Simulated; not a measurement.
## Sensitivity of the G0W0 gap of CdIn2S4 (Cadmoindite)

A base run on CdIn2S4 (Cadmoindite), then changed inputs.

Method: G0W0 on LDA, plane waves, PAW.

**1. Set-up**

The structure is cubic, space group Fd-3m (No. 227). The conventional cell has a = 10.797 Å, b = 10.797 Å, c = 10.797 Å, α = 90.00°, β = 90.00°, γ = 90.00°. Cd has 4 S at 2.54 Å nearest. In has 6 S at 2.59 Å nearest. Nearest to S lie 1 Cd at 2.54 Å and 3 In at 2.59 Å. Farther neighbours and most contacts between anions are not listed.

As a file:

```cif
data_structure
_symmetry_space_group_name_H-M 'Fd-3m:1'
_symmetry_Int_Tables_number 227
_cell_length_a 10.7970
_cell_length_b 10.7970
_cell_length_c 10.7970
_cell_angle_alpha 90.000
_cell_angle_beta 90.000
_cell_angle_gamma 90.000
_cell_volume 1258.66
loop_
_atom_site_label
_atom_site_type_symbol
_atom_site_symmetry_multiplicity
_atom_site_Wyckoff_symbol
_atom_site_fract_x
_atom_site_fract_y
_atom_site_fract_z
_atom_site_occupancy
Cd1 Cd 8 b 0.00000 0.00000 0.50000 1
In1 In 16 c 0.12500 0.12500 0.12500 1
S1 S 32 e 0.38600 0.88600 0.38600 1
```

The cell and positions come from the Crystallography Open Database and are kept as given unless a step says otherwise. The default PAW set here is soft_2. Its files were made with PBE.

**2. The base run: 2×2×2 mesh, 492 empty bands, screening to 78 eV**

G0W0 replaces the xc potential by the self-energy, built once from these orbitals. Only a window of levels is corrected, while the sums run over the empty bands that the input names.

Input file input.yaml:

```yaml
crystal:
  lattice:
    - [0.0, 5.3985, 5.3985]
    - [5.3985, 0.0, 5.3985]
    - [5.3985, 5.3985, 0.0]
  atoms:
    - { symbol: Cd, position: [0.0, 0.0, 0.0] }
    - { symbol: Cd, position: [0.25, 0.25, 0.25] }
    - { symbol: In, position: [0.625, 0.625, 0.625] }
    - { symbol: In, position: [0.125, 0.625, 0.625] }
    - { symbol: In, position: [0.625, 0.625, 0.125] }
    - { symbol: In, position: [0.625, 0.125, 0.625] }
    - { symbol: S, position: [0.386, 0.386, 0.386] }
    - { symbol: S, position: [0.408, 0.864, 0.864] }
    - { symbol: S, position: [0.386, 0.386, 0.842] }
    - { symbol: S, position: [0.864, 0.408, 0.864] }
    - { symbol: S, position: [0.842, 0.386, 0.386] }
    - { symbol: S, position: [0.864, 0.864, 0.864] }
    - { symbol: S, position: [0.386, 0.842, 0.386] }
    - { symbol: S, position: [0.864, 0.864, 0.408] }
kpoints:
  mp_grid: { grid: [2, 2, 2] }
hamiltonian:
  xc: lda
scf:
  occupations: { method: fixed }
gw:
  n_empty_bands: 492
  ecut_chi: 78
  qp_bands: [v4, c4]
  qp_kpoints: band_edges
  screening: { model: contour_deformation }
```

Command:

```sh
$ dft run input.yaml --threads 3 --pin off --max-ram 92160MiB --backend cuda --events-out ev --progress --plain --runs-dir out --devices 1 --max-vram 13GiB
```

Numbers of over 12 decimals in the logs are rounded to 6 here.

The log of the run:

```text
GPUs: using 1 of 1 available (devices: 1).
Engine: dft, x86_64-unknown-linux-gnu
Pseudopotentials: kind: paw
Pseudopotential: Cd, paw, valence charge 20, recommended cutoff 420 eV (normal), Cd.paw
Pseudopotential: In, paw, valence charge 13, recommended cutoff 420 eV (normal), In.paw
Pseudopotential: S, paw, valence charge 6, recommended cutoff 420 eV (normal), S.paw
Functional definition: SPW92
  exchange = slater_x
  correlation = pw_c
device memory: the entry about to start is reckoned to put 4.6 GiB on a device that reports 37.2 GiB free (of which the cap on the GPU budget leaves the run 13.0 GiB)
GPU FFT provider: cuFFT
GPU libraries: cuBLAS 13.8.2, cuFFT 12.4.0, cuSOLVER 12.3.4
Crystal: 14 atoms, lattice volume = 314.666 Å³
Basis set: ecut = 420 eV, 6183 PW (Γ)
Bands: 84, of which v1, the nominal top of the filled ones, is band 70 counted from 1 (69 counted from 0)
Symmetry: 48 space group operations
Space group: Fd-3m (ITA 227), of the structure as read, at distance tolerance 6.8e-5 Å
k-points: 3 of 8
Non-local potential: Cd, projectors of the file, l = 0: 3, l = 1: 2, l = 2: 2, l = 3: 1
Non-local potential: In, projectors of the file, l = 0: 2, l = 1: 2, l = 2: 2, l = 3: 2
Non-local potential: S, projectors of the file, l = 0: 2, l = 1: 2, l = 2: 2
PAW form: soft (Blöchl's): semilocal exchange-correlation on the pseudo side does not see the compensation charge
PAW frozen core: Cd, regenerated for the run's functional, and the local potential with it (the file was generated under x = pbe(κ = 0.804, μ = 0.219515), c = pbe(β = 0.066725))
PAW frozen core: In, regenerated for the run's functional, and the local potential with it (the file was generated under x = pbe(κ = 0.804, μ = 0.219515), c = pbe(β = 0.066725))
PAW frozen core: S, regenerated for the run's functional, and the local potential with it (the file was generated under x = pbe(κ = 0.804, μ = 0.219515), c = pbe(β = 0.066725))
PAW one-centre angular grid: Cd, 590 points (default); XC on 64 Gauss nodes
PAW one-centre angular grid: In, 590 points (default); XC on 64 Gauss nodes
PAW one-centre angular grid: S, 110 points (default); XC on 64 Gauss nodes
Initial density: superposition of atomic densities (neutral atoms: chi_scale 0, normalization atom), corrected by the library's trained network
Initial wavefunctions: pseudopotential atomic-orbital guess
GPU buffer pool allocated for 157464 grid points (all kernels)
GPU transforms: local potential and band sums: pruned to the plane-wave sphere, on 50×54×54
Functional: x = slater, c = lda
SCF iter   1: F=—  HF=-45028.970420 eV  |F-HF|=—  |Δ(HF+E_count)|=         —  Δρ=8.04e-3  dr2=1.53e-1  ethr=1.77e-3  ⟨swp⟩=5.0  Hψ=776  notcnv=0  defer=33
[...]
NSCF: frozen V_eff on 1 k-points
device memory: the entry about to start is reckoned to put 1.4 GiB on a device that reports 38.8 GiB free (of which the cap on the GPU budget leaves the run 13.0 GiB)
NSCF: frozen V_eff on 1 k-points
SCF converged after 7 iterations
Free energy (F): -45028.917185 eV
Harris-Foulkes:  -45028.917185 eV  (|F-HF|=7.08e-9)
Internal energy: -45028.917185 eV  (E = F + TS)
E sigma→0 (E₀):  -45028.917185 eV
Fermi energy:    6.767296 eV
--- Per-component energies (eV) ---
  E_band       = -1185.018105
  E_kinetic    = 2853.018860
  E_local      = -13928.898625  (includes V_loc(G=0)·N_el)
  E_nonlocal   = 1806.991383
  E_hartree    = 5996.392156
  E_xc         = -1972.991320
  E_vxc        = -1547.199558  (∫ρ·V_xc dr)
  E_paw        = -28521.433172  (= ΣΔE_a)
  E_vpaw       = -2361.716815  (= ΣTr[D̂ρ^β])
  E_aug_tail   = 0.000139  (compensation charges beyond the density's cutoff)
  E_ewald      = -11265.893468
  E_core_change = 3.896863  (= ΣΔE_core)
  E_smearing   = -0.000000  (= −TS)
  E_closure    = 0.000000  (closes the sum)
  Σ components = -45028.917185   (vs F -45028.917185, Δ=0.00e0)
--- Band table (eV) ---
  k-point 0: bands = [... 66 lower, 6.5948, 6.7229, 6.7229, 6.7229, 7.9406, 8.7199, 8.7199, 8.7199, ... 10 higher]
  k-point 1: bands = [... 66 lower, 6.4619, 6.4619, 6.7673, 6.7673, 9.7024, 9.8517, 9.8517, 9.8627, ... 10 higher]
  k-point 2: bands = [... 66 lower, 6.4545, 6.4545, 6.6978, 6.6978, 10.1080, 10.1080, 10.3775, 10.3775, ... 10 higher]
--- G₀W₀: contour deformation, 7 samples at zero and on the imaginary axis and 1 off it, 8 q-points, 492 empty bands' worth ---
  eigenvalues of the whole cell's RPA ε∞ on this k-mesh (on a slab, of 1 + 4πα/V) = 12.4122, 12.4122, 12.4122; static W/v taken at q = 0 is 0.080566
  bands read: the sum over 562 bands ends inside a degenerate multiplet in 1 slot, whose members it reads at an even weight; the widest, k=0: bands 562 to 564 (counted from 1) at 1/3 each
  gw.qp_kpoints: band_edges: 3 of 3 stored k-points solved, in 1 pass; an edge of the gap read off the rows below is read off those points alone
    ik  band        ε_KS         Σx   Σc(E_QP)       V_xc       Z   E_QP_lin       E_QP  E_QP is
     0    67      6.5948   -19.3614     2.4774   -16.6828  0.7354     6.3925     6.3936  root
     0    68      6.7229   -18.9000     2.4538   -16.2435  0.7349     6.5191     6.5202  root
     0    69      6.7229   -18.9000     2.4538   -16.2435  0.7349     6.5191     6.5202  root
     0    70      6.7229   -18.9000     2.4538   -16.2435  0.7349     6.5191     6.5202  root
     0    71      7.9406   -10.7070    -3.9010   -15.3578  0.7774     8.7071     8.6904  root
     0    72      8.7199    -9.4812    -3.5848   -13.6530  0.7748     9.3161     9.3068  root
     0    73      8.7199    -9.4812    -3.5848   -13.6530  0.7748     9.3161     9.3068  root
     0    74      8.7199    -9.4812    -3.5848   -13.6530  0.7748     9.3161     9.3068  root
[...]
2    71     10.1080   -10.7336    -4.0239   -15.5137  0.7604    10.8837    10.8643  root
     2    72     10.1080   -10.7336    -4.0239   -15.5137  0.7604    10.8837    10.8643  root
     2    73     10.3775   -10.5267    -4.0923   -15.3882  0.7571    11.1676    11.1467  root
     2    74     10.3775   -10.5267    -4.0923   -15.3882  0.7571    11.1676    11.1467  root
```

Run time: 13 s. Hardware: 1 × NVIDIA H100 80GB HBM3 (shared by 6 runs) with 3 threads of AMD EPYC 7R13 (Zen 3), shared host; peak memory 1.6 GiB.

Numbers from this step:

* bands summed: 562
* RPA ε∞ on this mesh (eigenvalues): 12.41, 12.41, 12.41
* plane waves in the screening matrix: 531
* q-points in the mesh: 8
* G0W0 gap on the mesh: 2.108 eV
* k of the valence top: 0, 0, -0.5
* k of the conduction bottom: 0, 0, 0
* starting gap on the mesh: 1.173 eV
* Z at the valence top: 0.7372
* Z at the conduction bottom: 0.7774
* least direct G0W0 gap on the computed points: 2.170 eV

The gap on the mesh goes from 1.17 eV to 2.11 eV, a correction of +0.93 eV. Between the two edge states, bare exchange in place of the xc potential would open the gap by 7.26 eV, and correlation takes back 6.33 eV.

**3. Variant: no symmetry**

input.yaml, as its differences from that of step 2:

```diff
@@ -20,2 +20,3 @@
     - { symbol: S, position: [0.864, 0.864, 0.408] }
+  symmetry: { detect: false }
 kpoints:
@@ -27,4 +28,4 @@
 gw:
-  n_empty_bands: 492
-  ecut_chi: 78
+  n_empty_bands: 332
+  ecut_chi: 60
   qp_bands: [v4, c4]
```

The log of the run:

```text
GPUs: using 1 of 1 available (devices: 1).
[...]
GPU FFT provider: cuFFT
GPU libraries: cuBLAS 13.8.2, cuFFT 12.4.0, cuSOLVER 12.3.4
Crystal: 14 atoms, lattice volume = 314.666 Å³
Basis set: ecut = 420 eV, 6183 PW (Γ)
Bands: 84, of which v1, the nominal top of the filled ones, is band 70 counted from 1 (69 counted from 0)
Symmetry: 1 space group operations
k-points: 8
[...]
GPU buffer pool allocated for 157464 grid points (all kernels)
[...]
SCF iter   1: F=—  HF=-45028.970446 eV  |F-HF|=—  |Δ(HF+E_count)|=         —  Δρ=8.04e-3  dr2=1.53e-1  ethr=1.77e-3  ⟨swp⟩=5.0  Hψ=2073  notcnv=0  defer=90
[...]
SCF iter   7: F=-45028.917185 eV  HF=-45028.917185 eV  |F-HF|=9.16e-9  |Δ(HF+E_count)|=   1.84e-7  Δρ=2.91e-6  dr2=3.91e-8  ethr=7.14e-11  ⟨swp⟩=13.9  Hψ=3238  notcnv=0
SCF 1 converged in 7 iterations: F = -45028.917185 eV  dr2 = 3.91e-8
[...]
NSCF: frozen V_eff on 8 k-points
[...]
G₀W₀ screening: q 1/8
[... further progress lines ...]
[...]
SCF converged after 7 iterations
Free energy (F): -45028.917185 eV
[...]
Internal energy: -45028.917185 eV  (E = F + TS)
E sigma→0 (E₀):  -45028.917185 eV
Fermi energy:    6.767304 eV
[...]
--- Band table (eV; the first three rows and the last of 8) ---
  k-point 0: bands = [... 66 lower, 6.5948, 6.7228, 6.7229, 6.7229, 7.9406, 8.7199, 8.7199, 8.7199, ... 10 higher]
  k-point 1: bands = [... 66 lower, 6.4619, 6.4619, 6.7673, 6.7673, 9.7024, 9.8517, 9.8517, 9.8627, ... 10 higher]
  k-point 2: bands = [... 66 lower, 6.4619, 6.4619, 6.7673, 6.7673, 9.7024, 9.8517, 9.8517, 9.8627, ... 10 higher]
  k-point 7: bands = [... 66 lower, 6.4619, 6.4619, 6.7673, 6.7673, 9.7023, 9.8517, 9.8517, 9.8627, ... 10 higher]
[...]
0    67      6.5948   -19.3614     2.6129   -16.6828  0.7381     6.5290     6.5291  root
     0    68      6.7229   -18.9000     2.5911   -16.2435  0.7377     6.6574     6.6575  root
     0    69      6.7229   -18.9000     2.5911   -16.2435  0.7377     6.6574     6.6575  root
     0    70      6.7229   -18.9000     2.5911   -16.2435  0.7377     6.6574     6.6575  root
     0    71      7.9406   -10.7070    -3.7597   -15.3578  0.7794     8.8587     8.8316  root
     0    72      8.7199    -9.4812    -3.4572   -13.6530  0.7763     9.4494     9.4344  root
     0    73      8.7199    -9.4812    -3.4572   -13.6530  0.7763     9.4494     9.4344  root
     0    74      8.7199    -9.4812    -3.4572   -13.6530  0.7763     9.4494     9.4344  root
[...]
7    71      9.7023   -10.1198    -3.9299   -14.9637  0.7677    10.6478    10.6164  root
     7    72      9.8517   -10.0654    -3.8563   -14.7982  0.7661    10.7563    10.7281  root
     7    73      9.8517   -10.0654    -3.8563   -14.7982  0.7661    10.7563    10.7281  root
     7    74      9.8627    -8.4045    -4.0015   -13.1934  0.7742    10.6703    10.6501  root
```

Elapsed: 16 s, on 1 × NVIDIA H100 80GB HBM3 (shared by 6 runs) with 3 threads; peak memory 1.7 GiB; 25 s of CPU time.

The G0W0 gap on the mesh is 2.110 eV.

Against the base:

```csv
setting,base,variant
empty bands,492,332
screening cutoff (eV),78,60
symmetry detection,-,false
```

```csv
quantity,variant,base
starting gap on the mesh,1.173,1.173
G0W0 gap on the mesh,2.110,2.108
least direct G0W0 gap on the computed points,2.174,2.170
Z at the valence top,0.740,0.737
Z at the conduction bottom,0.779,0.777
```

**4. Variant: static remainder**

This step: G0W0 on LDA, plane waves, norm-conserving pseudopotentials.

input.yaml, as its differences from that of step 3:

```diff
@@ -20,3 +20,2 @@
     - { symbol: S, position: [0.864, 0.864, 0.408] }
-  symmetry: { detect: false }
 kpoints:
@@ -25,2 +24,3 @@
   xc: lda
+  pseudopotentials: { kind: nc }
 scf:
@@ -29,3 +29,3 @@
   n_empty_bands: 332
-  ecut_chi: 60
+  ecut_chi: 100
   qp_bands: [v4, c4]
@@ -33 +33,2 @@
   screening: { model: contour_deformation }
+  static_remainder: true
```

The log of the run:

```text
Warning: gw takes pair_densities: pseudo, which can misplace gaps by tens of per cent, since gw.static_remainder lacks the terms of the atoms
GPUs: using 1 of 1 available (devices: 1).
[...]
GPU FFT provider: cuFFT
GPU libraries: cuBLAS 13.8.2, cuFFT 12.4.0, cuSOLVER 12.3.4
Crystal: 14 atoms, lattice volume = 314.666 Å³
Basis set: ecut = 1387.780699 eV, 36853 PW (Γ)
Bands: 84, of which v1, the nominal top of the filled ones, is band 70 counted from 1 (69 counted from 0)
[... 1 set-up line as in the run before ...]
[...]
k-points: 3 of 8
[...]
GPU buffer pool allocated for 884736 grid points (all kernels)
[...]
SCF iter   1: F=—  HF=-19166.991214 eV  |F-HF|=—  |Δ(HF+E_count)|=         —  Δρ=3.66e-2  dr2=3.23e0  ethr=3.10e-3  ⟨swp⟩=6.0  Hψ=1013  notcnv=0  defer=29
[...]
SCF iter   8: F=-19165.955212 eV  HF=-19165.955212 eV  |F-HF|=5.89e-9  |Δ(HF+E_count)|=   8.05e-7  Δρ=4.11e-6  dr2=5.10e-8  ethr=7.14e-11  ⟨swp⟩=18.7  Hψ=1588  notcnv=0
SCF 1 converged in 8 iterations: F = -19165.955212 eV  dr2 = 5.10e-8
[...]
G₀W₀ screening: q 1/3
[... further progress lines ...]
[...]
SCF converged after 8 iterations
Free energy (F): -19165.955212 eV
[...]
Internal energy: -19165.955212 eV  (E = F + TS)
E sigma→0 (E₀):  -19165.955212 eV
Fermi energy:    6.898011 eV
[...]
--- Band table (eV) ---
  k-point 0: bands = [... 66 lower, 6.7238, 6.8523, 6.8523, 6.8523, 8.0638, 8.8459, 8.8459, 8.8459, ... 10 higher]
  k-point 1: bands = [... 66 lower, 6.5962, 6.5962, 6.8980, 6.8980, 9.8286, 9.9759, 9.9759, 9.9934, ... 10 higher]
  k-point 2: bands = [... 66 lower, 6.5857, 6.5857, 6.8287, 6.8287, 10.2327, 10.2327, 10.5032, 10.5032, ... 10 higher]
[...]
static-remainder magnitude (band-truncation diagnostic): 0.8553 eV
[...]
0    67      6.7238   -16.5020     2.1838   -13.7240  0.7322     6.1178     6.1295  root
     0    68      6.8523   -16.2329     2.1880   -13.4130  0.7316     6.2070     6.2204  root
     0    69      6.8523   -16.2329     2.1880   -13.4130  0.7316     6.2070     6.2204  root
     0    70      6.8523   -16.2329     2.1880   -13.4130  0.7316     6.2070     6.2204  root
     0    71      8.0638    -8.2829    -3.9759   -12.5429  0.7741     8.3497     8.3479  root
     0    72      8.8459    -7.8580    -3.6501   -11.6240  0.7720     8.9620     8.9617  root
     0    73      8.8459    -7.8580    -3.6501   -11.6240  0.7720     8.9620     8.9617  root
     0    74      8.8459    -7.8580    -3.6501   -11.6240  0.7720     8.9620     8.9617  root
[...]
2    71     10.2327    -8.5937    -4.1044   -12.8254  0.7570    10.3604    10.3600  root
     2    72     10.2327    -8.5937    -4.1044   -12.8254  0.7570    10.3604    10.3600  root
     2    73     10.5032    -8.5099    -4.1563   -12.7693  0.7535    10.6065    10.6063  root
     2    74     10.5032    -8.5099    -4.1563   -12.7693  0.7535    10.6065    10.6063  root
```

Run time: 22 s. Hardware: 1 × NVIDIA H100 80GB HBM3 (shared by 6 runs) with 3 threads; peak memory 2.5 GiB; 23 s of CPU time.

Against the base:

```csv
setting,base,variant
files,default PAW,norm-conserving
empty bands,492,332
screening cutoff (eV),78,100
static remainder,-,true
```

```csv
quantity,variant,base
starting gap on the mesh,1.166,1.173
G0W0 gap on the mesh,2.089,2.108
least direct G0W0 gap on the computed points,2.128,2.170
Z at the valence top,0.734,0.737
Z at the conduction bottom,0.774,0.777
```

**5. Outcome**

```
base             : 2.11 eV, 13 s
no symmetry      : 2.11 eV, 16 s
static remainder : 2.09 eV, 22 s
```

**Reading.** No symmetry: the gap moves by +0.002 eV. The variant differs from the base in empty bands, screening cutoff and symmetry detection together, so the change can't be laid to one of them. Symmetry itself changes the cost, not the physics. Static remainder: the gap moves by −0.02 eV (the plane-wave cutoff goes from 420 to 1387.78 eV); such settings are too crude to quote. The variant differs from the base in files, empty bands, screening cutoff and static remainder together, so the change can't be laid to one of them. This option needs pseudo pair densities, which the log warns can misplace gaps. All runs here use a coarse mesh and modest cutoffs; they test settings and are not final values. The 2×2×2 mesh is coarse for this cell (its supercell is 15 Å along the shortest edge). The RPA ε∞ on it, from the LDA start, is 12.41; such meshes misread the long-range screening, most where the gap is narrow. The many-body steps are scalar-relativistic: spin-orbit coupling is not in them.

[Paths, hosts, dates, memory and timing lines, banners, echoed tables and standing remarks are left out of the program output.]

[Logs are printed without paths, hosts, clocks, repeated set-up lines and the standing remarks that a program may print on its own settings, such as how far it seeks lower states.]

[Runs of the session that timed out or met a known fault of the program may be left out.]

[Cells called generated may have been cut or substituted from an entry of the Crystallography Open Database or the Materials Project.]

[Hosts, paths, dates, database ids (printed as entryN), source tags and the programs' standing remarks are cut or masked in the printed files.]
